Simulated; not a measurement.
# Calculated records

## How LiCl (Fm-3m) expands on warming

The structure is cubic, space group Fm-3m (No. 225). The conventional cell has a = 4.964 Å, b = 4.964 Å, c = 4.964 Å, α = 90.00°, β = 90.00°, γ = 90.00°. Nearest to Li lie 6 Cl at 2.48 Å. Nearest to Cl lie 6 Li at 2.48 Å. Farther neighbours and most contacts between anions are not listed.

```xyz
2
Lattice="0.0000 2.4821 2.4821 2.4821 0.0000 2.4821 2.4821 2.4821 0.0000" Properties=species:S:1:pos:R:3 pbc="T T T"
Li    0.0000    0.0000    0.0000
Cl    2.4821    2.4821    2.4821
```

```yaml
method: DFT LDA, scalar-relativistic, plane waves, PAW
program: unnamed code
settings_of_one_run: cutoff 487.2 eV, 8×8×8 k-mesh, fixed occupations, highest temperature 800 K, menu sort converge, 4×4×4 q-mesh
cost: 9 runs, 14 min in all on 4 threads of Intel Xeon Platinum 8259CL at 2.50GHz (Skylake/Cascade Lake), shared host (the runs of this entry)
notes: The database entry behind the starting cell differs from later determinations by our own check (0.1 to 0.3 % short, probably kX units). The program’s warnings: thermal expansion settings. Between 298.15 and 600 K the bulk modulus falls by 70 % and the Grüneisen parameter grows; in this range the quasi-harmonic approximation, which lacks anharmonicity at fixed volume, tends to overshoot.
settings_of_these_figures: LDA, 487.2 eV, k 8×8×8, q 4×4×4
volume_expansion_coefficient_at_298_k: 151.1 1e-6/K
c_p_at_298_k: 25.11 J/mol-atom/K
entropy_at_298_k: 29.47 J/mol-atom/K
isothermal_bulk_modulus_at_298_k: 31.84 GPa
grueneisen_parameter_at_298_k: 2.013
volume_at_298_k: 16.00 Å³/atom
principal_linear_expansion_coefficients_at_298_k: 50.36, 50.36, 50.36 1e-6/K
```

Near room temperature LiCl expands by 151 × 10⁻⁶/K in volume by LDA, with C_P = 25.1 J/(mol K) per mole of atoms and B_T = 31.8 GPa. At some temperatures (first at 600 K) the program's own estimate of the fit error is large against the linear coefficients, so those rows are unreliable.

[Logs are printed without paths, hosts, clocks, repeated set-up lines and the standing remarks that a program may print on its own settings, such as how far it seeks lower states.]

[Hosts, paths, dates, database ids (printed as entryN), source tags and the programs' standing remarks are cut or masked in the printed files.]

[A step with changed settings may run another functional than the one named; its input shows which.]

[Pressures of single members of a volume series are the stress at the run's cutoff; with an incomplete basis they can lie off −dE/dV of the same runs, and they are not shown converged.]
